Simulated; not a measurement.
# Preparing LaNbO4 (C2/c) as a host crystal, part 4 of 4

Aim: the runs on the perfect crystal LaNbO4 (C2/c) that a defect calculation needs first.

Plane-wave PAW DFT, LDA; relaxation of the host's cell and atoms (the session's first sound run).

So far. Step 3 (Dielectric tensors of the host): The principal values of the electronic dielectric tensor are 4.81, 4.83 and 5.38. The principal values of the static dielectric tensor are 15.08, 15.92 and 33.38.

### Step 7. Defect free supercell relaxed from displaced atoms

This step: plane-wave PAW DFT, LDA; relaxation of the defect-free supercell from random displacements, a test of the host's stability.

Input file pristine.rattled/input.yaml:

```yaml
crystal:
  lattice:
    - [7.1576469877, 0.0, 0.0693029827]
    - [0.0, 11.2667531525, 0.0]
    - [-6.599371773, 0.0, 7.7802319265]
  atoms:
    - { symbol: La, position: [0.0, 0.3685484031, 0.375] }
    - { symbol: La, position: [0.5, 0.8685484031, 0.375] }
    - { symbol: La, position: [0.0, 0.6314515969, 0.125] }
    - { symbol: La, position: [0.5, 0.1314515969, 0.125] }
    - { symbol: Nb, position: [0.0, 0.901873471, 0.375] }
    - { symbol: Nb, position: [0.5, 0.401873471, 0.375] }
    - { symbol: Nb, position: [0.0, 0.098126529, 0.125] }
    - { symbol: Nb, position: [0.5, 0.598126529, 0.125] }
    - { symbol: O, position: [0.2679890245, 0.469521274, 0.1509928428] }
    - { symbol: O, position: [0.7679890245, 0.969521274, 0.1509928428] }
    - { symbol: O, position: [0.2320109755, 0.969521274, 0.0990071572] }
    - { symbol: O, position: [0.7320109755, 0.469521274, 0.0990071572] }
    - { symbol: O, position: [0.2320109755, 0.030478726, 0.3490071572] }
    - { symbol: O, position: [0.7320109755, 0.530478726, 0.3490071572] }
    - { symbol: O, position: [0.2679890245, 0.530478726, 0.4009928428] }
    - { symbol: O, position: [0.7679890245, 0.030478726, 0.4009928428] }
    - { symbol: O, position: [0.3506996353, 0.2944414861, 0.4190070806] }
    - { symbol: O, position: [0.8506996353, 0.7944414861, 0.4190070806] }
    - { symbol: O, position: [0.1493003647, 0.7944414861, 0.3309929194] }
    - { symbol: O, position: [0.6493003647, 0.2944414861, 0.3309929194] }
    - { symbol: O, position: [0.1493003647, 0.2055585139, 0.0809929194] }
    - { symbol: O, position: [0.6493003647, 0.7055585139, 0.0809929194] }
    - { symbol: O, position: [0.3506996353, 0.7055585139, 0.1690070806] }
    - { symbol: O, position: [0.8506996353, 0.2055585139, 0.1690070806] }
    - { symbol: La, position: [0.0, 0.3685484031, 0.875] }
    - { symbol: La, position: [0.5, 0.8685484031, 0.875] }
    - { symbol: La, position: [0.0, 0.6314515969, 0.625] }
    - { symbol: La, position: [0.5, 0.1314515969, 0.625] }
    - { symbol: Nb, position: [0.0, 0.901873471, 0.875] }
    - { symbol: Nb, position: [0.5, 0.401873471, 0.875] }
    - { symbol: Nb, position: [0.0, 0.098126529, 0.625] }
    - { symbol: Nb, position: [0.5, 0.598126529, 0.625] }
    - { symbol: O, position: [0.2679890245, 0.469521274, 0.6509928428] }
    - { symbol: O, position: [0.7679890245, 0.969521274, 0.6509928428] }
    - { symbol: O, position: [0.2320109755, 0.969521274, 0.5990071572] }
    - { symbol: O, position: [0.7320109755, 0.469521274, 0.5990071572] }
    - { symbol: O, position: [0.2320109755, 0.030478726, 0.8490071572] }
    - { symbol: O, position: [0.7320109755, 0.530478726, 0.8490071572] }
    - { symbol: O, position: [0.2679890245, 0.530478726, 0.9009928428] }
    - { symbol: O, position: [0.7679890245, 0.030478726, 0.9009928428] }
    - { symbol: O, position: [0.3506996353, 0.2944414861, 0.9190070806] }
    - { symbol: O, position: [0.8506996353, 0.7944414861, 0.9190070806] }
    - { symbol: O, position: [0.1493003647, 0.7944414861, 0.8309929194] }
    - { symbol: O, position: [0.6493003647, 0.2944414861, 0.8309929194] }
    - { symbol: O, position: [0.1493003647, 0.2055585139, 0.5809929194] }
    - { symbol: O, position: [0.6493003647, 0.7055585139, 0.5809929194] }
    - { symbol: O, position: [0.3506996353, 0.7055585139, 0.6690070806] }
    - { symbol: O, position: [0.8506996353, 0.2055585139, 0.6690070806] }
basis:
  ecutwfc: 420
  xc_grid: 2
hamiltonian:
  xc: lda
kpoints:
  mp_grid: { grid: [1, 1, 1] }
scf:
  occupations: { method: fermi_dirac, width: 0.01 }
  max_iter: 80
output:
  forces: true
relax:
  f_tol: 0.01
  max_steps: 120
  random_displacement: { amplitude: 0.08, seed: 57 }
checkpoint:
  write: "../pristine.rattled.run"
  compress: false
  write_wavefunctions: false
  write_every: 100000
```

Started as:

```sh
dft run input.yaml --threads 4 --pin off --max-ram 7536MiB --backend cpu --events-out ev --progress --plain --runs-dir out
```

Numbers of over 12 decimals in the logs are rounded to 6 here.

The program printed:

```text
[...]
Crystal: 48 atoms, lattice volume = 632.578 Å³
Basis set: ecut = 420 eV, 12307 PW (Γ), exchange–correlation on 96×160×144 points (8 copies of the dense FFT grid, shifted against one another)
Bands: 240, of which v1, the nominal top of the filled ones, is band 192 counted from 1 (191 counted from 0)
Symmetry: 1 space group operations
k-points: 1
[...]
SCF iter   1: F=—  HF=-101988.267238 eV  |F-HF|=—  |Δ(HF+E_count)|=         —  Δρ=1.61e-2  dr2=1.44e0  ethr=1.77e-3  ⟨swp⟩=7.0  Hψ=958  notcnv=0  defer=22
[...]
SCF iter   8: F=-101987.921611 eV  HF=-101987.921611 eV  |F-HF|=3.18e-7  |Δ(HF+E_count)|=   5.88e-6  Δρ=1.33e-5  dr2=1.01e-6  ethr=6.51e-10  ⟨swp⟩=3.0  Hψ=962  notcnv=0
SCF 1 converged in 8 iterations: F = -101987.921611 eV  dr2 = 1.01e-6
[...]
relax step   1: F+E_penalty+E_count = -101987.92161121 eV  Δ(F+E_penalty+E_count) = +0.000e0 eV  max|allowed force component| = 3.913e0 eV/Å  Δτ_max = 0.0000 Å  (8 SCF iters, dr2 threshold 2.50e-6 eV, accepted)
[...]
relax step   2: F+E_penalty+E_count = -101989.78947682 eV  Δ(F+E_penalty+E_count) = -1.868e0 eV  max|allowed force component| = 1.791e0 eV/Å  Δτ_max = 0.1947 Å  (7 SCF iters, dr2 threshold 1.00e-4 eV, accepted)
relax step   3: F+E_penalty+E_count = -101990.43151215 eV  Δ(F+E_penalty+E_count) = -6.420e-1 eV  max|allowed force component| = 1.225e-1 eV/Å  Δτ_max = 0.1402 Å  (7 SCF iters, dr2 threshold 1.00e-4 eV, accepted)
relax step   4: F+E_penalty+E_count = -101990.44419827 eV  Δ(F+E_penalty+E_count) = -1.269e-2 eV  max|allowed force component| = 1.963e-2 eV/Å  Δτ_max = 0.0273 Å  (7 SCF iters, dr2 threshold 9.38e-7 eV, accepted)
SCF iter   1: F=—  HF=-101990.443414 eV  |F-HF|=—  |Δ(HF+E_count)|=         —  Δρ=2.81e-4  dr2=3.08e-4  ethr=6.41e-7  ⟨swp⟩=2.0  Hψ=473  notcnv=0  defer=42
[...]
SCF iter   6: F=-101990.444426 eV  HF=-101990.444426 eV  |F-HF|=1.49e-8  |Δ(HF+E_count)|=   4.86e-8  Δρ=2.43e-6  dr2=3.68e-8  ethr=2.60e-11  ⟨swp⟩=3.0  Hψ=776  notcnv=0
SCF 5 converged in 6 iterations: F = -101990.444426 eV  dr2 = 3.68e-8
relax step   5: F+E_penalty+E_count = -101990.44442596 eV  Δ(F+E_penalty+E_count) = -2.277e-4 eV  max|allowed force component| = 4.670e-3 eV/Å  Δτ_max = 0.0040 Å  (6 SCF iters, accepted)
SCF converged after 6 iterations
Free energy (F): -101990.444426 eV
[...]
Internal energy: -101990.444426 eV  (E = F + TS)
E sigma→0 (E₀):  -101990.444426 eV
Fermi energy:    11.148833 eV
[...]
--- Forces (eV/Å), atoms counted from 1 ---
  atom   1  La    -0.00066484    -0.00052391    -0.00139223
  atom   2  La     0.00013623    -0.00415747     0.00135748
  atom   3  La     0.00026484     0.00392690     0.00151934
  atom   4  La    -0.00089646     0.00274896    -0.00071023
  atom   5  Nb     0.00038812    -0.00346700    -0.00101223
  atom   6  Nb     0.00316404     0.00110767    -0.00042272
  atom   7  Nb    -0.00391062    -0.00231927     0.00046384
  atom   8  Nb     0.00165624     0.00294453     0.00176428
  atom   9  O     -0.00095141    -0.00084198     0.00000271
  atom  10  O     -0.00008968     0.00083692    -0.00086480
  atom  11  O      0.00145268    -0.00005791    -0.00122979
  atom  12  O     -0.00020031    -0.00159480    -0.00212328
  atom  13  O      0.00183711     0.00232149    -0.00036922
  atom  14  O     -0.00007458    -0.00136117    -0.00076647
  atom  15  O     -0.00048044    -0.00079474     0.00158592
  atom  16  O     -0.00015045     0.00244339     0.00136048
  atom  17  O     -0.00117113     0.00040219     0.00033661
  atom  18  O     -0.00072870     0.00172001     0.00100510
  atom  19  O     -0.00023282     0.00142989    -0.00115221
  atom  20  O      0.00033771     0.00157067     0.00056940
  atom  21  O      0.00156381    -0.00099148    -0.00141642
  atom  22  O     -0.00048746    -0.00095519    -0.00101555
  atom  23  O     -0.00011770    -0.00194518    -0.00147390
  atom  24  O      0.00032160    -0.00114628     0.00035112
  atom  25  La     0.00020881    -0.00242889    -0.00063387
  atom  26  La     0.00003611    -0.00280724    -0.00067426
  atom  27  La     0.00011806     0.00317796    -0.00101263
  atom  28  La     0.00036312    -0.00054321     0.00031104
  atom  29  Nb    -0.00288565    -0.00239453     0.00040737
  atom  30  Nb    -0.00062009     0.00263469     0.00199232
  atom  31  Nb     0.00466992    -0.00343631    -0.00162743
  atom  32  Nb     0.00058006     0.00440692    -0.00124922
  atom  33  O     -0.00027427    -0.00167341     0.00053691
  atom  34  O      0.00132018     0.00141175     0.00149514
  atom  35  O     -0.00133013     0.00146579     0.00152680
  atom  36  O     -0.00100639    -0.00027355     0.00138635
  atom  37  O     -0.00090052     0.00032524    -0.00018376
  atom  38  O     -0.00073935    -0.00075429     0.00002116
  atom  39  O     -0.00037039    -0.00222873    -0.00103720
  atom  40  O      0.00237178     0.00091289    -0.00025696
  atom  41  O     -0.00008741     0.00088040    -0.00033411
  atom  42  O      0.00183528     0.00310732    -0.00135354
  atom  43  O     -0.00120023     0.00159691     0.00071413
  atom  44  O      0.00099273    -0.00025276    -0.00050961
  atom  45  O     -0.00214689    -0.00068973     0.00208974
  atom  46  O     -0.00125084    -0.00222120     0.00120157
  atom  47  O      0.00023564    -0.00166664    -0.00038721
  atom  48  O     -0.00091067     0.00015817     0.00120618
  max |Σ_I F_I| component: 2.54e-5 eV/Å
--- Relaxed structure (5 steps of the walk, 5 accepted, 0 SCFs on fresh bases) ---
  F+E_penalty+E_count = -101990.44442596 eV   max|allowed force component| = 4.670e-3 eV/Å
  atoms:
    - { symbol: La, position: [0.001966, 0.370591, 0.376307] }
    - { symbol: La, position: [0.501942, 0.870604, 0.376290] }
    - { symbol: La, position: [0.001969, 0.629776, 0.126295] }
    - { symbol: La, position: [0.502016, 0.129773, 0.126318] }
    - { symbol: Nb, position: [0.002007, 0.900954, 0.376325] }
    - { symbol: Nb, position: [0.501926, 0.400946, 0.376290] }
    - { symbol: Nb, position: [0.002022, 0.099446, 0.126312] }
    - { symbol: Nb, position: [0.501969, 0.599423, 0.126319] }
    - { symbol: O, position: [0.268475, 0.466890, 0.152442] }
    - { symbol: O, position: [0.768375, 0.966842, 0.152490] }
    - { symbol: O, position: [0.235480, 0.966908, 0.100158] }
    - { symbol: O, position: [0.735566, 0.466860, 0.100144] }
    - { symbol: O, position: [0.235453, 0.033490, 0.350153] }
    - { symbol: O, position: [0.735589, 0.533536, 0.350154] }
    - { symbol: O, position: [0.268438, 0.533492, 0.402424] }
    - { symbol: O, position: [0.768367, 0.033496, 0.402479] }
    - { symbol: O, position: [0.358940, 0.294687, 0.425957] }
    - { symbol: O, position: [0.858992, 0.794703, 0.425997] }
    - { symbol: O, position: [0.145009, 0.794675, 0.326676] }
    - { symbol: O, position: [0.644917, 0.294709, 0.326581] }
    - { symbol: O, position: [0.145028, 0.205721, 0.076681] }
    - { symbol: O, position: [0.644993, 0.705660, 0.076639] }
    - { symbol: O, position: [0.359009, 0.705696, 0.176007] }
    - { symbol: O, position: [0.858972, 0.205677, 0.175982] }
    - { symbol: La, position: [0.001998, 0.370616, 0.876313] }
    - { symbol: La, position: [0.502018, 0.870600, 0.876333] }
    - { symbol: La, position: [0.001994, 0.629788, 0.626301] }
    - { symbol: La, position: [0.501914, 0.129794, 0.626306] }
    - { symbol: Nb, position: [0.001999, 0.900971, 0.876304] }
    - { symbol: Nb, position: [0.501970, 0.400958, 0.876303] }
    - { symbol: Nb, position: [0.001896, 0.099438, 0.626296] }
    - { symbol: Nb, position: [0.501982, 0.599401, 0.626294] }
    - { symbol: O, position: [0.268465, 0.466879, 0.652451] }
    - { symbol: O, position: [0.768330, 0.966852, 0.652470] }
    - { symbol: O, position: [0.235577, 0.966840, 0.600169] }
    - { symbol: O, position: [0.735557, 0.466835, 0.600113] }
    - { symbol: O, position: [0.235478, 0.033526, 0.850136] }
    - { symbol: O, position: [0.735625, 0.533529, 0.850139] }
    - { symbol: O, position: [0.268442, 0.533537, 0.902451] }
    - { symbol: O, position: [0.768351, 0.033551, 0.902494] }
    - { symbol: O, position: [0.358955, 0.294699, 0.925951] }
    - { symbol: O, position: [0.859052, 0.794730, 0.926048] }
    - { symbol: O, position: [0.144975, 0.794725, 0.826610] }
    - { symbol: O, position: [0.644964, 0.294732, 0.826607] }
    - { symbol: O, position: [0.144872, 0.205642, 0.576532] }
    - { symbol: O, position: [0.644950, 0.705649, 0.576580] }
    - { symbol: O, position: [0.359060, 0.705656, 0.676028] }
    - { symbol: O, position: [0.858904, 0.205680, 0.675953] }
```

Elapsed: 10 s, on 4 threads of AMD EPYC 9R14 (Zen 4), shared host; peak memory 0.86 GiB; 37 s of CPU time.

The steps of the relaxation:

| step | energy less that of the first step (eV) | largest force component (eV/Å) |
| --- | --- | --- |
| 1 | 0.0000 | 3.9133 |
| 2 | -1.8679 | 1.7910 |
| 3 | -2.5099 | 0.1225 |
| 4 | -2.5226 | 0.0196 |
| 5 | -2.5228 | 0.0047 |

The atoms that moved most (Å, from the sites as typed, ahead of the random displacement, the mean shift of all atoms taken out):

| atom | dx | dy | dz | length |
| --- | --- | --- | --- | --- |
| O45 | -0.008 | -0.001 | -0.045 | 0.046 |
| O42 | 0.008 | 0.001 | 0.045 | 0.046 |
| O47 | 0.008 | -0.001 | 0.045 | 0.046 |
| O20 | -0.008 | 0.001 | -0.045 | 0.046 |
| O46 | -0.008 | -0.001 | -0.045 | 0.046 |
| O23 | 0.008 | -0.001 | 0.045 | 0.045 |
| O44 | -0.008 | 0.001 | -0.045 | 0.045 |
| O18 | 0.008 | 0.001 | 0.045 | 0.045 |

The relaxation ends 53 meV an atom lower than the displaced start, with a largest force component of 0.0047 eV/Å.

### Step 8. Outcome

```json
{
 "primitive cell vectors, lengths": "6.674, 6.674, 5.101 Å",
 "electronic dielectric constant": "principal values (4.81, 4.83, 5.38)",
 "static dielectric constant": "principal values (15.08, 15.92, 33.38)",
 "gap on the k-mesh of the response run (PBEsol)": "3.61 eV",
 "supercell relaxed in its symmetry less the displaced and relaxed one": "0.000 eV",
 "energy an atom at the zone centre alone less that on the dense mesh": "0.037 eV"
}
```

In words: Step 6: From the first step to the last the energy fell by 0.160 eV, and the largest move was 0.045 Å (O48 and 15 other atoms alike). Step 7: The energy fell by 2.523 eV from the randomly displaced start; against the sites as typed, O45 ends farthest off, by 0.05 Å, once the mean shift is taken out. The displaced cell ends within 0.01 eV of the symmetric one relaxed in its symmetry, so no lower structure shows in this supercell. The k-mesh can miss the band edges, so this gap is an upper bound at this level. All at zero temperature.

[Logs are printed without paths, hosts, clocks, repeated set-up lines and the standing remarks that a program may print on its own settings, such as how far it seeks lower states.]

[Hosts, paths, dates, database ids (printed as entryN), source tags and the programs' standing remarks are cut or masked in the printed files.]

[Runs of the host that timed out are not shown.]

[For some hosts the program warned that the k-mesh of the response run may be too coarse for force constants and the static dielectric constant; such warnings are not always shown.]
